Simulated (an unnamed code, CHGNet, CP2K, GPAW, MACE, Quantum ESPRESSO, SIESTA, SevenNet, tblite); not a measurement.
# Running MgAl2C2 (P-3m1) (90 atoms) with tblite

Wanted: tblite inputs and outputs for MgAl2C2 (P-3m1) (90 atoms), checked against a plane-wave reference.

Calculated with tblite 0.8.0; the method is named at each step.

### Step 1. Starting point

The cell holds 90 atoms: 18 Mg, 36 Al and 36 C. Cell: a = 10.131 Å, b = 10.131 Å, c = 11.634 Å, α = 90.0°, β = 90.0°, γ = 120.0°. It derives from MgAl2C2 (P-3m1), repeated 3×3×2. MgAl2C2, space group P-3m1, structure from the Crystallography Open Database, 3 x 3 x 2 conventional cells; every coordinate displaced by a Gaussian of 0.01 Å. Then every atom was moved at random, 0.05 Å r.m.s. a Cartesian component.

The yardstick, on the same geometry:

| Property | Result |
| --- | --- |
| method | Kohn-Sham DFT, PBE, PAW, plane waves (unnamed code); cutoff 420 eV, Γ point, fermi-dirac smearing of 0.05 eV; PAW set soft_2 |
| r.m.s. force component | 1.39 eV/Å |
| longest force | 4.947 eV/Å |
| pressure | 3.651 GPa |
| gap (highest filled to lowest empty level) | 1.826 eV |
| SCF cycles | 8 |
| time | 9.1 s on 4 threads of Arm Neoverse V2, shared host |
| CPU time | 34 s |

### Step 2. GFN1-xTB

Method: GFN1-xTB tight binding, diagonalisation.

Input file run.py:

```python
import numpy as np
from ase.io import read
from tblite.ase import TBLite

atoms = read("structure.xyz")
atoms.calc = TBLite(method="GFN1-xTB", electronic_temperature=580, accuracy=1.0, max_iterations=250, mixer_damping=0.1, verbosity=1)
energy = atoms.get_potential_energy()
forces = atoms.get_forces()
print(f"energy {energy:.6f} eV")
print("forces (eV/A)")
for i, (a, f) in enumerate(zip(atoms, forces)):
    print(f"{i:4d} {a.symbol:2s} {f[0]:10.5f} {f[1]:10.5f} {f[2]:10.5f}")
stress = -atoms.get_stress(voigt=False) * 160.21766
print("stress (GPa, compression positive)")
for row in stress:
    print(" ".join(f"{x:10.4f}" for x in row))
print("charges (e)")
print(np.array2string(atoms.get_charges(), precision=4, suppress_small=True, max_line_width=110, threshold=100000))
```

Input file structure.xyz:

```xyz
90
Lattice="10.13100 0.00000 0.00000 -5.06550 8.77370 0.00000 0.00000 0.00000 11.63400" Properties=species:S:1:pos:R:3 pbc="T T T"
Mg -5.02766 8.73115 0.01384
Al 0.05896 1.92513 2.14799
Al 1.75352 1.01994 3.69368
C -0.00957 1.89766 4.36054
C 1.61144 1.02266 1.47833
Mg 10.06540 0.05273 5.76779
Al -0.05886 1.97584 7.98372
Al 1.65844 1.00459 9.41796
C 0.00426 1.93267 10.19697
C 1.72723 0.86842 7.37526
Mg 8.44819 2.91313 11.59526
Al -1.65662 4.84256 2.06294
Al -0.01459 3.84499 3.62062
C -1.60637 4.83168 4.32494
C -0.02811 3.85385 1.54907
Mg -1.62066 2.93200 5.86621
Al -1.60546 4.88116 7.99500
Al 0.03070 3.75795 9.42447
C -1.69289 4.95275 9.97569
C -0.02011 3.88052 7.33652
Mg -3.36228 5.91751 0.06608
Al -3.43578 7.89466 2.25141
Al -1.68630 6.81857 3.57920
C -3.34247 7.81640 4.33297
C -1.68858 6.94131 1.51998
Mg -3.32059 5.82547 5.74941
Al -3.33923 7.76692 8.04107
Al -1.76821 6.83866 9.42645
C -3.39601 7.80315 10.21267
C -1.61336 6.78295 7.44529
Mg 3.36273 0.00851 11.61399
Al 3.33062 1.88907 2.16532
Al 5.13753 0.92299 3.64109
C 3.35898 1.96171 4.30563
C 5.05973 0.96441 1.62504
Mg 3.30058 0.10020 5.85981
Al 3.35665 1.90907 7.97325
Al 5.12725 0.98046 9.40167
C 3.27864 1.97242 10.05783
C 5.05284 1.00529 7.38270
Mg 1.66326 2.88260 11.61329
Al 1.62648 4.90090 2.08260
Al 3.33705 3.86955 3.65436
C 1.68620 4.91468 4.30458
C 3.40711 3.93527 1.60247
Mg 1.66802 2.94191 5.79920
Al 1.71903 4.92380 7.95068
Al 3.31547 3.89851 9.46310
C 1.73443 4.79606 10.16951
C 3.36461 3.92816 7.36013
Mg -0.03090 5.85750 11.52441
Al 0.06271 7.76630 2.11436
Al 1.78108 6.78549 3.57350
C 0.07730 7.85632 4.33227
C 1.65444 6.80427 1.50032
Mg 0.06854 5.81670 5.72625
[... 30 atom lines left out ...]
Al 3.37621 7.82711 8.03607
Al 5.05233 6.85437 9.47252
C 3.44667 7.85457 10.00466
C 5.10192 6.85533 7.34745
```

Run with:

```bash
OMP_NUM_THREADS=1 python run.py > output.txt
```

The log of the run:

```text
------------------------------------------------------------
  cycle        total energy    energy error   density error
------------------------------------------------------------
      1     -125.1434626567  -1.2557829E+02   1.0618720E+00
      2     -128.1672182492  -3.0237556E+00   8.5582415E-01
      3     -130.2508497772  -2.0836315E+00   3.3104694E-01
      4     -129.4139313129   8.3691846E-01   2.1510746E-01
      5     -130.2841545998  -8.7022329E-01   1.4049141E-01
      6     -130.5404785906  -2.5632399E-01   5.4461442E-02
      7     -130.6367732205  -9.6294630E-02   8.9864137E-03
      8     -130.6380197675  -1.2465470E-03   4.2784109E-03
      9     -130.6381624178  -1.4265031E-04   2.8849957E-03
     10     -130.6382172772  -5.4859453E-05   1.9563105E-03
     11     -130.6382321844  -1.4907205E-05   1.4553511E-03
     12     -130.6382519195  -1.9735015E-05   7.5672380E-04
     13     -130.6382578031  -5.8836040E-06   2.3844793E-04
     14     -130.6382587100  -9.0695463E-07   8.5421910E-05
     15     -130.6382587937  -8.3642846E-08   2.8336965E-05
     16     -130.6382588028  -9.1497157E-09   1.8258952E-05
------------------------------------------------------------
energy -3554.848090 eV
forces (eV/A)
   0 Mg   -0.08680    0.07021   -0.11222
   1 Al   -1.57521   -0.37564   -2.00425
   2 Al   -1.18061   -0.17649    3.30009
   3 C    -0.01233    0.17380   -0.50260
   4 C     1.04868   -0.55656   -0.29753
   5 Mg    0.10568   -0.17210    0.25843
   6 Al    1.84209   -0.82467   -4.61017
   7 Al   -0.37222   -0.59144    3.32132
   8 C    -0.14640   -0.23455    0.08848
   9 C    -0.61957    0.86005   -0.36435
  10 Mg   -0.13127   -0.01920    0.02038
  11 Al   -0.25751    0.96237   -1.76640
  12 Al    0.50149    0.24140    3.07532
  13 C    -0.58886    0.37086   -0.31778
  14 C     0.16206   -0.03161   -0.59724
  15 Mg   -0.19330    0.01717   -0.25899
  16 Al   -0.62136   -0.34619   -3.31761
  17 Al    0.38006    2.38555    3.68062
  18 C     0.15265   -1.31738    1.14945
  19 C     0.87732   -0.02058   -0.29202
  20 Mg    0.00636   -0.02784   -0.40901
  21 Al    1.05095   -0.00415   -3.67943
  22 Al    0.63249   -0.15762    3.07423
  23 C    -0.01912   -0.04052   -0.15484
[...]
82 Al   -0.09825   -1.53357    4.55847
  83 C     0.15633    0.10940   -0.26149
  84 C    -0.35261    0.87745   -0.67639
  85 Mg    0.31698   -0.03520   -0.21284
  86 Al    0.17540   -0.51237   -4.57865
  87 Al    0.78758   -0.45803    2.89133
  88 C    -1.06469    0.04660    1.04834
  89 C    -0.21912   -0.18054    0.04968
stress (GPa, compression positive)
   28.5800    -0.1257    -0.3177
   -0.1257    29.3814     0.0741
   -0.3177     0.0741    36.6532
charges (e)
[ 0.4376  0.2965  0.2948 -0.5335 -0.5061  0.4412  0.2975  0.3211 -0.519  -0.5193  0.4002  0.2704  0.3011
 -0.5165 -0.4808  0.4303  0.3287  0.2992 -0.5267 -0.5118  0.4199  0.3078  0.2947 -0.5145 -0.5106  0.4238
  0.3173  0.3244 -0.5337 -0.5075  0.4102  0.2897  0.3285 -0.5119 -0.4899  0.426   0.3044  0.2919 -0.5269
 -0.5107  0.4328  0.2854  0.3111 -0.5315 -0.5051  0.4187  0.3011  0.3173 -0.532  -0.521   0.4087  0.2979
  0.3156 -0.5393 -0.4914  0.4379  0.3138  0.2874 -0.5109 -0.5255  0.4036  0.2831  0.2966 -0.5014 -0.5189
  0.4371  0.3092  0.3175 -0.5119 -0.5261  0.3904  0.3032  0.2955 -0.5316 -0.4838  0.4358  0.3262  0.3111
 -0.5197 -0.5327  0.4099  0.2947  0.2988 -0.5168 -0.499   0.4378  0.309   0.311  -0.5071 -0.5306]
```

Banners, paths, timers and routine set-up lines are dropped from the logs unmarked, and long logs keep their key lines alone; longer cuts are marked.

Compared with the plane-wave run:

```
r.m.s. force component                  : 1.364 eV/Å
r.m.s. difference of force components   : 585.4 meV/Å
longest difference of force vectors     : 2155 meV/Å
force difference over r.m.s. force      : 42.11 %
slope of forces against the reference's : 0.8925
correlation of force components         : 0.9098
pressure                                : 31.54 GPa
pressure difference                     : 27.89 GPa
```

Length of the force difference by element (eV/Å):

| element | atoms | mean | most |
| --- | --- | --- | --- |
| Al | 36 | 0.48 | 0.96 |
| C | 36 | 1.5 | 2.2 |
| Mg | 18 | 0.28 | 0.49 |

A closer look about Al67, which bears the longest force: 11 atoms, nearest first, numbered in the order of the input, with positions taken from that point.

| atom | x | y | z | distance (Å) | bonds | Mulliken charge (e) | Fx | Fy | Fz (eV/Å) |
| --- | --- | --- | --- | --- | --- | --- | --- | --- | --- |
| Al67 | 0.00 | 0.00 | 0.00 | 0.00 | 4 | 0.31 | 0.16 | -1.16 | -4.93 |
| C69 | 0.01 | -0.07 | 2.02 | 2.02 | 7 | -0.51 | 0.13 | -0.06 | 0.92 |
| C80 | -0.05 | 1.92 | -0.67 | 2.03 | 7 | -0.53 | 0.32 | 0.16 | -0.67 |
| C40 | -1.73 | -0.99 | -0.65 | 2.09 | 7 | -0.51 | 0.50 | 0.14 | -0.63 |
| C70 | 1.70 | -0.99 | -0.75 | 2.11 | 7 | -0.53 | -0.72 | -0.20 | -0.23 |
| Al78 | -0.02 | 1.85 | 1.33 | 2.28 | 4 | 0.31 | 0.18 | 1.80 | 4.62 |
| Al38 | -1.65 | -1.01 | 1.37 | 2.37 | 4 | 0.29 | -1.08 | 0.32 | 4.21 |
| Al68 | 1.75 | -0.97 | 1.33 | 2.40 | 4 | 0.32 | -1.07 | -0.50 | 4.52 |
| Mg76 | -1.68 | 0.93 | -2.14 | 2.88 | 6 | 0.44 | 0.00 | 0.17 | -0.20 |
| Mg16 | 1.73 | 0.94 | -2.17 | 2.93 | 6 | 0.43 | -0.19 | 0.02 | -0.26 |
| Mg66 | -0.09 | -2.07 | -2.20 | 3.02 | 6 | 0.44 | 0.01 | 0.06 | -0.13 |

Atoms are counted from 1 here, from 0 in the log.

Forces lie 42 % from the reference's.

The difference per atom is largest on C (1.5 eV/Å on average, against 0.48 on Al).

### Step 3. Outcome

- force difference from the reference: tblite GFN1-xTB, 42 %

What this shows: Tight binding differs by 42 % (tblite GFN1-xTB); it is another model, with fitted parameters of its own, and the xTB methods hold dispersion. Its pressure misses by +27.9 GPa. Periodic xTB results under one method name differ between programs and library versions. The reference's stress is far from hydrostatic: its diagonal is 5.5, 6.0, -0.6 GPa, compression counted positive. The published positions, changed by the recipe (random displacements or longer bonds to H), lie far from the minimum at this level of theory. The reference's pressure of 3.7 GPa belongs to a cell and atoms that aren't relaxed at this level. The electronic-structure runs sample only Γ, in a cell whose shortest periodic width is 9 Å.

[Also dropped from logs without a mark: logging warnings of Python, and SIESTA's first energy breakdown and zero terms.]

[Logs are printed without paths, hosts, clocks, repeated set-up lines and the standing remarks that a program may print on its own settings, such as how far it seeks lower states.]

[Hosts, paths, dates, database ids (printed as entryN), source tags and the programs' standing remarks are cut or masked in the printed files.]

[This study's Quantum ESPRESSO runs used version 7.5.]
